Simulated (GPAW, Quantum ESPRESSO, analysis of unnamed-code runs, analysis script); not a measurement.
**Al2O3 (R-3c):Cd_Al, transition levels from a 80-atom cell (Quantum ESPRESSO)**

Aim: transition levels and formation energies of Cd_Al in Al2O3 (R-3c), from a cell of 80 host atoms with 1 Al taken out and 1 Cd put in.

Method: Quantum ESPRESSO plane-wave DFT, PBEsol, GBRV 1.5 PBEsol potentials, in Quantum ESPRESSO 7.5.

### 1. Starting point

The cell holds 80 atoms: 31 Al, 1 Cd and 48 O. Its edges and angles: a = 10.292 Å, b = 10.292 Å, c = 10.292 Å, α = 55.4°, β = 55.4°, γ = 55.4°. It derives from Al2O3 (space group R-3c). Nearest the centre at fractional (0.426, 0.426, 0.426): Cd2 at 0.00 Å, O49 at 1.86 Å, O20 at 1.86 Å, O26 at 1.86 Å, O25 at 1.98 Å, O18 at 1.98 Å, O47 at 1.98 Å, Al1 at 2.66 Å.

As a file:

```xyz
80
Lattice="4.7800 2.7597 8.6863 -4.7800 2.7597 8.6863 0.0000 -5.5194 8.6863" Properties=species:S:1:pos:R:3 pbc="T T T"
Al    0.0000    0.0000    8.4418
Cd    0.0000    0.0000   11.1023
Al    0.0000    0.0000    1.9271
Al    0.0000    0.0000    4.5876
O     0.9281   -1.3799    5.4289
O     1.6590    0.1138    7.6005
O    -1.6590   -0.1138    5.4289
O     0.7310    1.4937    5.4289
O    -0.7310   -1.4937    7.6005
O    -0.9281    1.3799    7.6005
Al    0.0000   -2.7597   12.7850
Al    0.0000   -2.7597   15.4455
Al    0.0000   -2.7597    6.2703
Al    0.0000   -2.7597    8.9307
O     0.9281   -4.1396    9.7721
O     1.6590   -2.6459   11.9436
O    -1.6590   -2.8735    9.7721
O     0.7310   -1.2661    9.7721
O    -0.7310   -4.2534   11.9436
O    -0.9281   -1.3799   11.9436
Al   -2.3900    1.3799   12.7850
Al   -2.3900    1.3799   15.4455
Al   -2.3900    1.3799    6.2703
Al   -2.3900    1.3799    8.9307
O    -1.4619    0.0000    9.7721
O    -0.7310    1.4937   11.9436
O    -4.0490    1.2661    9.7721
O    -1.6590    2.8735    9.7721
O    -3.1210   -0.1138   11.9436
O    -3.3181    2.7597   11.9436
Al   -2.3900   -1.3799   17.1281
Al   -2.3900   -1.3799   19.7886
Al   -2.3900   -1.3799   10.6134
Al   -2.3900   -1.3799   13.2739
O    -1.4619   -2.7597   14.1152
O    -0.7310   -1.2661   16.2868
O    -4.0490   -1.4937   14.1152
O    -1.6590    0.1138   14.1152
O    -3.1210   -2.8735   16.2868
O    -3.3181    0.0000   16.2868
Al    2.3900    1.3799   12.7850
Al    2.3900    1.3799   15.4455
Al    2.3900    1.3799    6.2703
Al    2.3900    1.3799    8.9307
O     3.3181    0.0000    9.7721
O     4.0490    1.4937   11.9436
O     0.7310    1.2661    9.7721
O     3.1210    2.8735    9.7721
O     1.6590   -0.1138   11.9436
O     1.4619    2.7597   11.9436
Al    2.3900   -1.3799   17.1281
Al    2.3900   -1.3799   19.7886
Al    2.3900   -1.3799   10.6134
Al    2.3900   -1.3799   13.2739
O     3.3181   -2.7597   14.1152
O     4.0490   -1.2661   16.2868
O     0.7310   -1.4937   14.1152
O     3.1210    0.1138   14.1152
O     1.6590   -2.8735   16.2868
O     1.4619    0.0000   16.2868
Al    0.0000    2.7597   17.1281
Al    0.0000    2.7597   19.7886
Al    0.0000    2.7597   10.6134
Al    0.0000    2.7597   13.2739
O     0.9281    1.3799   14.1152
O     1.6590    2.8735   16.2868
O    -1.6590    2.6459   14.1152
O     0.7310    4.2534   14.1152
O    -0.7310    1.2661   16.2868
O    -0.9281    4.1396   16.2868
Al    0.0000    0.0000   21.4713
Al    0.0000    0.0000   24.1317
Al    0.0000    0.0000   14.9565
Al    0.0000    0.0000   17.6170
O     0.9281   -1.3799   18.4584
O     1.6590    0.1138   20.6299
O    -1.6590   -0.1138   18.4584
O     0.7310    1.4937   18.4584
O    -0.7310   -1.4937   20.6299
O    -0.9281    1.3799   20.6299
```

Screening for the image-charge correction: ε∞ = (3.30, 3.30, 3.26) along x, y and z, ε0 = (9.71, 9.71, 11.85) along x, y and z, from a response run on this crystal (DFPT, PBEsol, ph.x of Quantum ESPRESSO) at that run's own cell.

The cell's shortest repeat is 9.6 Å.

### 2. Quantum ESPRESSO: the charge states

Each charge needs its own total energy at its own relaxed structure. The first state starts from small random displacements of the atoms near the defect, and the others from the structure of a charge already relaxed. A uniform background keeps charged cells neutral.

Method: Quantum ESPRESSO plane-wave DFT, PBEsol, GBRV 1.5 PBEsol potentials. One state in full; the table below says how the others differ.

File pw.in:

```
&CONTROL
  calculation = 'relax'
  prefix = 'pwscf'
  outdir = './tmp'
  pseudo_dir = './pseudo'
  tprnfor = .true.
  disk_io = 'low'
  nstep = 70
  forc_conv_thr = 0.00097
  etot_conv_thr = 0.0001
/
&SYSTEM
  ibrav = 0
  nat = 80
  ntyp = 3
  ecutwfc = 40
  ecutrho = 324
  nbnd = 201
  occupations = 'fixed'
  tot_charge = -1
  nosym = .true.
/
&ELECTRONS
  conv_thr = 8d-08
  electron_maxstep = 100
  mixing_beta = 0.5
/
&IONS
  ion_dynamics = 'bfgs'
/
ATOMIC_SPECIES
Al    26.9815 al_pbesol_v1.uspp.F.UPF
Cd   112.4140 cd_pbesol_v1.uspp.F.UPF
O     15.9990 o_pbesol_v1.2.uspp.F.UPF
CELL_PARAMETERS angstrom
   4.7799813494    2.7597235716    8.6862846280
  -4.7799813494    2.7597235716    8.6862846280
   0.0000000000   -5.5194471434    8.6862846280
ATOMIC_POSITIONS crystal
Al     0.3283742755    0.3182290605    0.3254795869
Cd     0.4306757394    0.4214959687    0.4236752820
[... 13 atom lines left out ...]
O      0.4705643500    0.1309197754    0.7737633748
[... 1 atom line left out ...]
O      0.3748292635    0.2279876706    0.5253265838
[... 1 atom line left out ...]
O      0.2817646506    0.4682926121    0.6282914275
[... 4 atom lines left out ...]
O      0.2227777933    0.5278793147    0.3698008621
O      0.4718708762    0.6265999569    0.2818209578
[... 6 atom lines left out ...]
Al     0.0771644916    0.5689887261    0.5777358415
[... 13 atom lines left out ...]
O      0.5237076605    0.3726684019    0.2275564607
[... 1 atom line left out ...]
O      0.6268825637    0.2826416937    0.4696547923
[... 3 atom lines left out ...]
Al     0.5771027950    0.0778940977    0.5693898543
[... 9 atom lines left out ...]
Al     0.5787392363    0.5707102384    0.0701421923
[... 16 atom lines left out ...]
O      0.7779218274    0.9720781726    0.6250000000
K_POINTS crystal
1
0.25 0.25 0.25 1.0
```

File pp_potential.in:

```
&INPUTPP
  prefix = 'pwscf'
  outdir = './tmp'
  filplot = 'potential.dat'
  plot_num = 11
/
&PLOT
  nfile = 1
  filepp(1) = 'potential.dat'
  iflag = 3
  output_format = 6
  fileout = 'potential.cube'
/
```

The run is started by

```sh
$ OMP_NUM_THREADS=1 mpirun -n 4 pw.x -in pw.in > pw.out
$ OMP_NUM_THREADS=1 mpirun -n 4 pp.x -in pp_potential.in > pp_potential.out
```

Log:

```text
[shortened: banners, details of potentials and solvers, and blank lines are left out]
     one sub-group per band group will be used
     scalapack distributed-memory algorithm (size of sub-group:  2*  2 procs)
     bravais-lattice index     =            0
     lattice parameter (alat)  =      19.4482  a.u.
     unit-cell volume          =    4639.5269 (a.u.)^3
     number of atoms/cell      =           80
     number of atomic types    =            3
     number of electrons       =       394.00
     number of Kohn-Sham states=          201
     kinetic-energy cutoff     =      40.0000  Ry
     charge density cutoff     =     324.0000  Ry
     scf convergence threshold =      8.0E-08
     mixing beta               =       0.5000
     number of iterations used =            8  plain     mixing
     energy convergence thresh.=      1.0E-04
     force convergence thresh. =      9.7E-04
     Exchange-correlation= SLA  PW   PSX  PSC
                           (   1   4  10   8   0   0   0)
     nstep                     =           70
     crystal axes: (cart. coord. in units of alat)
               a(1) = (   0.464457   0.268155   0.844022 )
               a(2) = (  -0.464457   0.268155   0.844022 )
               a(3) = (   0.000000  -0.536309   0.844022 )
     PseudoPot. # 1 for Al read from file:
     al_pbesol_v1.uspp.F.UPF
     Pseudo is Ultrasoft + core correction, Zval =  3.0
[...]
PseudoPot. # 2 for Cd read from file:
     cd_pbesol_v1.uspp.F.UPF
     Pseudo is Ultrasoft + core correction, Zval = 12.0
[...]
PseudoPot. # 3 for O  read from file:
     o_pbesol_v1.2.uspp.F.UPF
     Pseudo is Ultrasoft + core correction, Zval =  6.0
[...]
k = 0.0000 0.0000 0.2962 ( 19818 PWs)   bands (ev):
   -11.4945 -10.9800 -10.6184 -10.5569 -10.5473 -10.4434 -10.3817 -10.3402
[...]
highest occupied, lowest unoccupied level (ev):    11.0489   13.8929
!    total energy              =   -1877.39999136 Ry
     estimated scf accuracy    <       0.00000006 Ry
[...]
convergence has been achieved in  10 iterations
     Forces acting on atoms (cartesian axes, Ry/au):
     atom    1 type  1   force =    -0.04429450    0.02205904    0.03274050
[...]
Total force =     0.846302     Total SCF correction =     0.000291
[...]
number of scf cycles    =   1
     number of bfgs steps    =   0
     energy             new  =   -1877.3999913568 Ry
     new trust radius        =       0.3826799977 bohr
[...]
ATOMIC_POSITIONS (crystal)
Al               0.3272922523        0.3220507473        0.3247345077
[...]
Self-consistent Calculation
[...]
k = 0.0000 0.0000 0.2962 ( 19818 PWs)   bands (ev):
   -11.4516 -10.9281 -10.4985 -10.4977 -10.4594 -10.4154 -10.3943 -10.3224
[...]
highest occupied, lowest unoccupied level (ev):     8.4510   13.8327
!    total energy              =   -1877.85749976 Ry
[...]
convergence has been achieved in   6 iterations
     Forces acting on atoms (cartesian axes, Ry/au):
     atom    1 type  1   force =     0.00011677    0.00017219    0.00040704
[...]
Total force =     0.003793     Total SCF correction =     0.000109
[...]
bfgs converged in  14 scf cycles and  13 bfgs steps
[...]
End of BFGS Geometry Optimization
     Final energy             =   -1877.8574997637 Ry
[...]
ATOMIC_POSITIONS (crystal)
Al               0.3273629668        0.3272646412        0.3273210107
[...]
JOB DONE.
```

Wall time 15 min (4 MPI ranks of Arm Neoverse V2, shared host); peak memory 2.4 GiB.

The runs, on 4 MPI ranks of Arm Neoverse V2, shared host:

```
charge  moment held (μB)                k-points  occupations    outcome  force calls  largest force component (eV/Å)    time
    −1           no spin  one point at (¼, ¼, ¼)        fixed  converged           14                           0.016  15 min
     0                 1  one point at (¼, ¼, ¼)        fixed  converged           10                           0.018  24 min
```

### 3. Corrections and levels

A charged cell interacts with its periodic copies and the background. The energy of a point charge, screened by the host's static dielectric constant, removes the leading part. The potential at far atoms (Gaussian weight of 0.7 Å), less the host's and less the model's, gives a shift, which enters times the charge.

The host is the defect-free supercell at the same k-points; band edges come from the unit cell, dense mesh. Chemical potentials: Al (fcc), Cd (hcp) and O (O2 molecule), in the same program.

Quantum ESPRESSO, by state, in eV:

```
charge  moment (μB)  energy over the host, electrons at the valence top  point-charge term  shift at far sites  its spread  correction
    −1            0                                            -1457.92              0.227               0.142       0.058       0.086
     0            1                                            -1458.87              0.000               0.116       0.056       0.000
```

Potentials at atomic sites for charge −1, some of the atoms:

```
atom  distance from the model charge, at the starting site (Å)  potential less the host's (eV)  point-charge model (eV)
 O25                                                     2.119                           0.780                    0.226
 O49                                                     2.154                          -0.165                    0.199
 O29                                                     3.219                           0.291                    0.013
Al41                                                     3.284                           0.091                    0.012
Al14                                                     3.518                           0.205                   -0.010
 O17                                                     3.598                           0.143                   -0.019
 O10                                                     3.878                           0.299                   -0.021
 O35                                                     4.394                           0.131                   -0.056
 O46                                                     4.434                           0.040                   -0.060
 O75                                                     4.457                           0.133                   -0.060
Al62                                                     4.770                           0.164                   -0.057
  O7                                                     5.082                          -0.060                   -0.070
 O68                                                     5.267                           0.055                   -0.091
 O39                                                     5.384                           0.080                   -0.092
Al61                                                     5.467                           0.093                   -0.079
Al71                                                     5.768                           0.151                   -0.088
```

Levels between the charges obtained, the lowest state of each, in eV from the valence top:

```
 level  corrected  uncorrected
(0/−1)      1.040        0.955
```

Limit set by the element alone; other compounds of these elements are not counted. Chemical potentials from the elements' reference states: Al 0.00 eV, O -5.17 eV, Cd 0.00 eV. Formation energy by charge state (Al-rich; gap 5.99 eV):

```
charge  at valence top (eV)  at conduction bottom (eV)  correction included (eV)
     0                 8.10                       8.10                      0.00
    −1                 9.14                       3.16                      0.09
```

(Fermi level (eV), lowest formation energy (eV)): (0.00, 8.10), (0.54, 8.10), (1.09, 8.06), (1.63, 7.51), (2.18, 6.97), (2.72, 6.42), (3.27, 5.88), (3.81, 5.33), (4.36, 4.79), (4.90, 4.24), (5.44, 3.70), (5.99, 3.16)

Limit set by the element alone; other compounds of these elements are not counted. Chemical potentials from the elements' reference states: O 0.00 eV, Al -7.75 eV, Cd 0.00 eV. Formation energy by charge state (O-rich; gap 5.99 eV):

```
charge  at valence top (eV)  at conduction bottom (eV)  correction included (eV)
     0                 0.35                       0.35                      0.00
    −1                 1.39                      -4.60                      0.09
```

| Fermi level (eV) | lowest formation energy (eV) |
| --- | --- |
| 0.00 | 0.35 |
| 0.54 | 0.35 |
| 1.09 | 0.30 |
| 1.63 | -0.24 |
| 2.18 | -0.78 |
| 2.72 | -1.33 |
| 3.27 | -1.88 |
| 3.81 | -2.42 |
| 4.36 | -2.96 |
| 4.90 | -3.51 |
| 5.44 | -4.05 |
| 5.99 | -4.60 |

### 4. Results

```
gap of the host                                                                                             : 5.99 eV
level (0/minus 1)                                                                                           : 1.04 eV above the valence top
formation energy at charge 0, Fermi level at the valence top, the exchanged atoms from their elements       : 8.10 eV
formation energy at charge minus 1, Fermi level at the valence top, the exchanged atoms from their elements : 9.14 eV
```

With Quantum ESPRESSO, Cd_Al has (0/−1) at 1.04 eV above the valence top, in a gap of 5.99 eV (charges −1 to 0 were run). The largest correction, 0.086 eV at charge −1, is 0.227 eV from the point charge and -0.142 eV from the shift. At charge 0, the highest that was run, a filled one-electron level stands about 0.7 eV above the valence top, so further levels may lie in the gap at charges that weren't run. Under O-rich conditions the lowest formation energy of the charges run is negative for Fermi levels from 1.39 to 5.99 eV. The foreign element is taken from its own standard phase; compounds that it forms with the host's elements would lower its chemical potential, for oxides and fluorides by several eV, and raise these energies as much. Where the chemical potentials rest on the O2 molecule, as in the limit rich in that element, it is taken at 0 K, with no correction of the binding and no zero-point energy. Keep in mind: one k-point off the zone centre stands for the whole zone; PBEsol makes the gap too small and tends to spread out bound carriers; spin–orbit coupling, which can matter with heavy atoms, is left out.

[Logs are printed without paths, hosts, clocks, repeated set-up lines and the standing remarks that a program may print on its own settings, such as how far it seeks lower states.]

[Hosts, paths, dates, database ids (printed as entryN), source tags and the programs' standing remarks are cut or masked in the printed files.]

[Where a table of states has a column of steps, it counts the stored structures, which are thinned; the runs took as many ionic steps or more.]

[For some hosts the program warned that the k-mesh of the response run may be too coarse for force constants and the static dielectric constant; such warnings are not shown here.]
